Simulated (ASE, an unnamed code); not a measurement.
# Localised basis functions on P-1 (COD entry) HgC4F6, size series (44 atoms), part 2 of 2

Wanted: errors and times of a linear-scaling basis for P-1 (COD entry) HgC4F6, size series (44 atoms). A setting counts as converged where the r.m.s. difference of forces stays under 1 % of the r.m.s. force.

unnamed code; Kohn-Sham DFT, r2SCAN, PAW (set soft_2), plane waves.

The cell: 4 Hg, 16 C and 24 F. The cell is under 6 Å thick along one periodic direction. The Brillouin zone is sampled at Γ only, in a cell whose shortest periodic width is 6 Å. Spin–orbit coupling is left out.

So far. Step 2 (Plane-wave single point): Mean intrinsic-atomic-orbital charges: C +0.13, F -0.27, Hg +1.10 e. The largest share in the top eV of filled states is C p (67 % of the projected weight), and in the lowest eV of empty states C p (78 % of the projected weight).

### 3. Local order

These statistics describe the geometry on which the runs were made.

Density 3.99 g/cm³, 13.73 Å³ an atom.

Pair distribution functions g(r), in bins of 0.2 Å:

| r (Å) | total | F-F | F-C | F-Hg | C-C | C-Hg | Hg-Hg |
| --- | --- | --- | --- | --- | --- | --- | --- |
| 1.20 | 1.22 | 0.00 | 3.08 | 0.00 | 0.00 | 0.00 | 0.00 |
| 1.40 | 3.31 | 0.00 | 5.50 | 0.00 | 8.55 | 0.00 | 0.00 |
| 1.60 | 0.00 | 0.00 | 0.00 | 0.00 | 0.00 | 0.00 | 0.00 |
| 1.80 | 0.00 | 0.00 | 0.00 | 0.00 | 0.00 | 0.00 | 0.00 |
| 2.00 | 0.51 | 0.00 | 0.00 | 0.00 | 0.00 | 7.70 | 0.00 |
| 2.20 | 0.82 | 1.48 | 0.97 | 0.00 | 0.00 | 0.00 | 0.00 |
| 2.40 | 0.73 | 0.00 | 1.85 | 0.00 | 0.00 | 0.00 | 0.00 |
| 2.60 | 0.28 | 0.94 | 0.00 | 0.00 | 0.00 | 0.00 | 0.00 |
| 2.80 | 0.26 | 0.87 | 0.00 | 0.00 | 0.00 | 0.00 | 0.00 |
| 3.00 | 1.11 | 0.73 | 0.53 | 4.61 | 0.00 | 3.40 | 0.00 |
| 3.20 | 1.91 | 3.55 | 0.48 | 3.92 | 2.10 | 0.00 | 0.00 |
| 3.40 | 1.30 | 1.21 | 1.72 | 0.00 | 1.94 | 0.00 | 0.00 |
| 3.60 | 1.38 | 1.29 | 1.52 | 3.23 | 0.57 | 0.00 | 0.00 |
| 3.80 | 1.57 | 0.92 | 3.12 | 0.00 | 0.50 | 0.00 | 0.00 |
| 4.00 | 0.81 | 0.62 | 0.95 | 0.00 | 0.94 | 1.85 | 0.00 |
| 4.20 | 0.61 | 0.00 | 0.55 | 1.15 | 0.41 | 3.41 | 0.00 |
| 4.40 | 0.87 | 0.86 | 0.76 | 2.04 | 0.00 | 1.60 | 0.00 |
| 4.60 | 0.61 | 0.31 | 0.71 | 0.92 | 1.08 | 0.00 | 0.00 |
| 4.80 | 1.03 | 0.60 | 1.07 | 0.00 | 1.26 | 3.88 | 0.00 |
| 5.00 | 1.39 | 1.87 | 0.81 | 2.40 | 1.81 | 0.00 | 4.86 |
| 5.20 | 0.55 | 1.11 | 0.19 | 0.75 | 0.56 | 0.00 | 0.00 |
| 5.40 | 0.79 | 0.92 | 0.87 | 0.00 | 0.79 | 1.06 | 0.00 |
| 5.60 | 0.83 | 1.18 | 0.63 | 0.00 | 1.22 | 0.96 | 0.00 |
| 5.80 | 1.43 | 1.59 | 1.05 | 1.80 | 2.46 | 0.00 | 3.67 |
| 6.00 | 0.78 | 0.75 | 0.84 | 1.11 | 0.84 | 0.00 | 0.00 |
| 6.20 | 0.93 | 0.43 | 1.70 | 0.00 | 0.59 | 0.79 | 0.00 |
| 6.40 | 1.90 | 1.71 | 1.84 | 1.47 | 2.93 | 0.74 | 8.77 |
| 6.60 | 1.34 | 1.45 | 1.38 | 1.39 | 0.85 | 1.38 | 2.69 |

Bonds by pair of elements; cutoffs follow the first minimum of g(r), held within bounds set by covalent radii, and pairs that aren't listed don't count as bonded:

| pair A-B | cutoff (Å) | bonds | mean length (Å) | spread (Å) | shortest (Å) | B about A | A about B |
| --- | --- | --- | --- | --- | --- | --- | --- |
| F-C | 1.62 | 24 | 1.32 | 0.032 | 1.28 | 1 | 1.5 |
| C-C | 1.73 | 8 | 1.32 | 0 | 1.32 | 1 | 1 |
| C-Hg | 2.33 | 8 | 2.00 | 0 | 2.00 | 0.5 | 2 |

How many atoms have how many bonded neighbours:

| element | mean | 1 | 2 | 3 |
| --- | --- | --- | --- | --- |
| C | 3 | 0 | 0 | 16 |
| F | 1 | 24 | 0 | 0 |
| Hg | 2 | 0 | 4 | 0 |

Bond angles, per cent of each kind in bins of 5°:

| angle (°) | C-C-F |
| --- | --- |
| 115–120 | 33.3 |
| 120–125 | 33.3 |
| 125–130 | 33.3 |

Bond angles (no mean is given where the spread exceeds 20°):

| angle | count | mean (°) | spread (°) |
| --- | --- | --- | --- |
| C-C-F | 24 | 122 | 4.1 |
| F-C-Hg | 8 | 118 | 0 |
| C-C-Hg | 8 | 125 | 0 |
| F-C-F | 8 | 111 | 0 |
| C-Hg-C | 4 | 180 | 0 |

Counting bonds as in the table, all C atoms have 3, all F atoms have 1 and all Hg atoms have 2 bonded neighbours. The C-C-F angle averages 122° with a spread of 4°.

The surroundings of F8, which bears the longest force, nearest first, numbered as they follow in the input and with coordinates relative to it.

| atom | x | y | z | distance (Å) | bonds | intrinsic-atomic-orbital charge (e) | Fx | Fy | Fz (eV/Å) |
| --- | --- | --- | --- | --- | --- | --- | --- | --- | --- |
| F8 | 0.00 | 0.00 | 0.00 | 0.00 | 1 | -0.24 | 0.96 | 0.94 | -0.89 |
| C4 | -0.80 | -0.75 | 0.67 | 1.28 | 3 | 0.55 | -0.68 | -0.02 | 0.33 |
| F10 | -1.93 | -0.12 | 0.92 | 2.14 | 1 | -0.27 | -0.04 | -0.18 | 0.05 |
| C2 | -0.53 | -1.98 | 1.07 | 2.31 | 3 | -0.29 | 0.13 | -0.22 | -0.08 |
| F6 | 0.69 | -2.48 | 0.71 | 2.67 | 1 | -0.30 | 0.29 | 0.02 | -0.13 |
| F9 | 1.87 | 1.53 | -1.30 | 2.74 | 1 | -0.24 | -0.96 | -0.94 | 0.89 |
| F33 | -1.15 | 1.65 | -2.22 | 3.00 | 1 | -0.27 | 0.04 | 0.18 | -0.05 |
| F32 | 3.02 | -0.12 | 0.92 | 3.16 | 1 | -0.27 | -0.04 | -0.18 | 0.05 |
| C36 | -0.87 | -1.97 | -2.37 | 3.20 | 3 | -0.29 | -0.13 | 0.22 | 0.08 |
| F17 | -1.00 | 3.00 | 0.71 | 3.24 | 1 | -0.30 | 0.29 | 0.02 | -0.13 |
| F40 | -2.08 | -1.47 | -2.01 | 3.25 | 1 | -0.30 | -0.29 | -0.02 | 0.13 |
| C3 | 0.28 | 1.17 | 3.19 | 3.41 | 3 | -0.29 | -0.13 | 0.22 | 0.08 |
| Hg34 | 1.51 | 2.33 | 2.13 | 3.50 | 2 | 1.10 | 0.00 | 0.00 | 0.00 |

The column of bonds counts only the pairs F-C within 1.62 Å, C-C within 1.73 Å, C-Hg within 2.33 Å; other neighbours, such as metal atoms beside each other in a compound, aren't counted, and periodic images can show an atom twice.

### 4. Support functions medium

The cell is solved in localised support functions. Besides, the program derives a nominal cutoff of 633 eV for this run, against the reference's 500.

This step: Kohn-Sham DFT, r2SCAN, PAW (set soft_2), localised support functions (medium) (unnamed code).

The input, input.yaml:

```yaml
crystal:
  lattice:
    - [9.912, 0.0, 0.0]
    - [-3.38294, 10.95559, 0.0]
    - [-2.11542, -2.33664, 5.56312]
  atoms:
    [... the 44 atom lines of step 2 ...]
kpoints:
  mp_grid: { grid: [1, 1, 1] }
hamiltonian:
  xc: r2scan
scf:
  occupations: { method: gaussian, width: 0.05 }
  eigensolver: { kind: { support_functions: { accuracy: medium } } }
  max_iter: 150
output:
  forces: true
  eigenvalues: true
```

Command:

```bash
$ dft run input.yaml --threads 8 --pin off --max-ram 15872MiB --backend cpu --events-out ev --progress --plain --runs-dir out
```

The program printed:

```text
Warning: scf.eigensolver.kind.support_functions: disabling space-group detection — the functions' gradient is summed over unrotated k-points, so no spatial operation reduces the k-mesh or symmetrises the density; time reversal is kept, so that k and −k are solved as one point where they differ and the mesh holds both, and exact exchange and, on two spinor components, a DFT+U term hold to it where the run has them: [...]
Warning: basis.ecutwfc = 633 eV, auto-derived: no grid that the accuracy of the support functions lays serves the files at the lower one that their records recommend; a deck with other species or settings can derive another value
settings of this run that can trade accuracy for cost: scf.eigensolver.kind.support_functions [...]
[...]
Crystal: 44 atoms, lattice volume = 604.109 Å³
Basis set: ecut = 633 eV, 21833 PW (Γ), exchange–correlation on 324×360×192 points (27 copies of the dense FFT grid, shifted against one another)
Bands: 188, of which v1, the nominal top of the filled ones, is band 156 counted from 1 (155 counted from 0)
Symmetry: 1 space group operations
k-points: 1
[...]
SCF iter   1: F=—  HF=-78795.976678 eV  |F-HF|=—  |Δ(HF+E_count)|=         —  Δρ=1.74e-1  dr2=2.28e2  dr2_τ=1.39e1  ethr=1.00e-1
[...]
SCF iter  13: F=—  HF=-78740.854884 eV  |F-HF|=—  |Δ(HF+E_count)|=   1.85e-4  Δρ=1.71e-5  dr2=3.38e-6  dr2_τ=4.61e-8  ethr=6.33e-9  κ⁻¹=1.2e-5(r=7)
SCF iter  14: F=-78740.855043 eV  HF=-78740.855039 eV  |F-HF|=3.76e-6  |Δ(HF+E_count)|=   1.55e-4  Δρ=8.07e-6  dr2=5.59e-7  dr2_τ=7.33e-9  ethr=1.08e-9
SCF 1 converged in 14 iterations: F = -78740.857054 eV  dr2 = 5.59e-7
[...]
SCF converged after 14 iterations
Stability not checked: this state was not tested for a lower state beside it, because the mixer in use, unlike msr1, does not test its closes by its own steps (another_mixer; see scf.mixing.algorithm and scf.lower_state_search)
Free energy (F): -78740.857054 eV
[...]
Internal energy: -78740.857054 eV  (E = F + TS)
E sigma→0 (E₀):  -78740.857054 eV
Fermi energy:    5.201087 eV
[...]
Σ components = -78740.857054   (vs F -78740.857054, Δ=0.00e0)
--- Forces (eV/Å), atoms counted from 1 ---
  atom   1  Hg    -0.00006691     0.00007455    -0.00004176
  atom   2  C      0.13621957    -0.22406778    -0.08285279
  atom   3  C     -0.13608834     0.22393452     0.08304399
  atom   4  C     -0.67514578    -0.02492221     0.32559318
[...]
atom  44  F      0.02955234     0.18323718    -0.04847945
  max |Σ_I F_I| component: 1.17e-3 eV/Å
--- Band table (eV) ---
[...]
```

Elapsed: 5.3 min, on 8 threads of Arm Neoverse V2, shared host; peak memory 7.4 GiB; 42 min of CPU time.

The program notes that the band table was not solved further than the SCF left it and it switched symmetry off.

Keys that differ from the reference: support_functions.accuracy = "medium" and scf.max_iter = 150.

Forces differ from the reference by 4.1 meV/Å r.m.s., 0.90 % of their size, within a tolerance of 1 %; the energy by -7.3 meV/atom. It took 5.3 min and 14 cycles; the reference's time can't be set against it, since the two runs asked for unlike analyses.

### 5. All settings compared

Each row is set against the plane-wave reference (Kohn-Sham DFT, r2SCAN, PAW (set soft_2), plane waves; r.m.s. force component 0.452 eV/Å). Energies are set beside the reference only for runs with its functional, potentials and electron count. Times are for 8 threads of Arm Neoverse V2, shared host. The reference's time includes the DOS, the stress and grids, which some other runs skip.

| run | Δ force, r.m.s. (meV/Å) | share of r.m.s. force (%) | Δ energy (meV/atom) | Δ gap (eV) | cycles | time | host memory (GiB) |
| --- | --- | --- | --- | --- | --- | --- | --- |
| reference | - | - | - | - | 8 | 6.5 s | 2.0 |
| support functions medium | 4.07 | 0.900 | -7.25 | 0 | 14 | 5.3 min | 7.4 |

### 6. What came out

```
free energy per atom                             : -1789.5577 eV/atom
density                                          : 3.987 g/cm³
pressure                                         : 4.479 GPa
r.m.s. force component                           : 0.452 eV/Å
gap (highest filled to lowest empty level) : 4.156 eV
wall time of the 2 DFT runs                      : 5.5 min
```

In words: Against plane waves at 500 eV, the forces differ by 4.1 meV/Å (0.90 %) with support functions medium. At 44 atoms the run with support functions medium takes roughly 49 times the time of plane waves (whose run also made extra analyses, so the like-for-like ratio is larger), in 14 SCF cycles against 8. In energy the support functions at preset levels lie below plane waves at 500 eV. Their grid holds more waves than that cutoff, so part of the difference is likely the reference's own basis error.

The highest filled and lowest empty levels differ by 4.16 eV at Γ alone; the mesh holds the band edges only if they fold onto it, so the gap at this level can be narrower or closed. Counting bonds as in the table, all C atoms have 3, all F atoms have 1 and all Hg atoms have 2 bonded neighbours.

What to keep in mind: The geometry starts from published positions and isn't relaxed at this level: its force components are 0.45 eV/Å r.m.s. The pressure of 4.5 GPa belongs to a cell and atoms that aren't relaxed at this level.

[Logs are printed without paths, hosts, clocks, repeated set-up lines and the standing remarks that a program may print on its own settings, such as how far it seeks lower states.]

[Hosts, paths, dates, database ids (printed as entryN), source tags and the programs' standing remarks are cut or masked in the printed files.]
